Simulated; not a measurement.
## AlN (F-43m): energy less the reference against strain, fitted and tested on a withheld row

System: AlN (F-43m), 1 N and 1 Al in the cell. From the study “AlN (F-43m): modes against biaxial strain in the (001) plane”.

Method: DFT PBE, scalar-relativistic, plane waves, PAW; PAW set soft_1. Settings shared by all rows: cutoff 420 eV. Only the zone centre was solved, so an instability at another wavevector cannot show here.

Stress is positive in compression; energies are extrapolated to zero smearing, and E0 is that at rest; the axis is the normal of the plane; the edges not held and the atoms are relaxed in each cell.

Results; the value marked ? is withheld:

| strain (%) | energy less the reference (meV/atom) |
| --- | --- |
| -4 | 32.79 |
| -3 | 17.90 |
| -2 | 7.72 |
| -1 | 1.86 |
| 0 | 0.00 |
| 1 | 1.75 |
| 2 | ? |
| 3 | 14.91 |
| 4 | 25.70 |

**Question.** What energy less the reference should the row at strain = 2 % hold? Fit a suitable law to the other rows.

**Law.** Counted from rest, the energy starts with the square of the strain, and a cubic term holds the first anharmonic part. In symbols, E = c2 x² + c3 x³, x in %, with energy less the reference in meV/atom.

**Fit.** Least squares on 7 rows gives c2 = 1.8264 and c3 = -0.055364.

| strain (%) | computed | fit | computed − fit |
| --- | --- | --- | --- |
| -4 | 32.79 | 32.766 | 0.024 |
| -3 | 17.90 | 17.932 | -0.032 |
| -2 | 7.72 | 7.749 | -0.029 |
| -1 | 1.86 | 1.882 | -0.022 |
| 1 | 1.75 | 1.771 | -0.021 |
| 3 | 14.91 | 14.943 | -0.033 |
| 4 | 25.70 | 25.679 | 0.021 |

The cubic term is negative, so stretching costs less than compression of the same size.

**Prediction.** At strain = 2 % the law predicts 6.863 meV/atom. The computed value is 6.82 meV/atom, 0.043 below the prediction. The row lies between fitted rows, so this is an interpolation. The miss is 1.6 times the rms residual of the fit, 0.026.

Wall times in the study that this comes from, which may hold more runs than are used here (PBE, AlN, 2 atoms, cutoff 420 eV), all on 4 threads of Arm Neoverse V2, shared host:

| run | k-mesh | runs | wall time |
| --- | --- | --- | --- |
| cell relaxation | 10×10×10 | 1 | 2.1 s |
| cell relaxation | 12×12×12 | 9 | 0.93 to 4.5 s each |
| DFPT phonons | 12×12×12 | 9 | 4.6 to 27 s each |

[Hosts, paths, dates, database ids (printed as entryN), source tags and the programs' standing remarks are cut or masked in the printed files.]
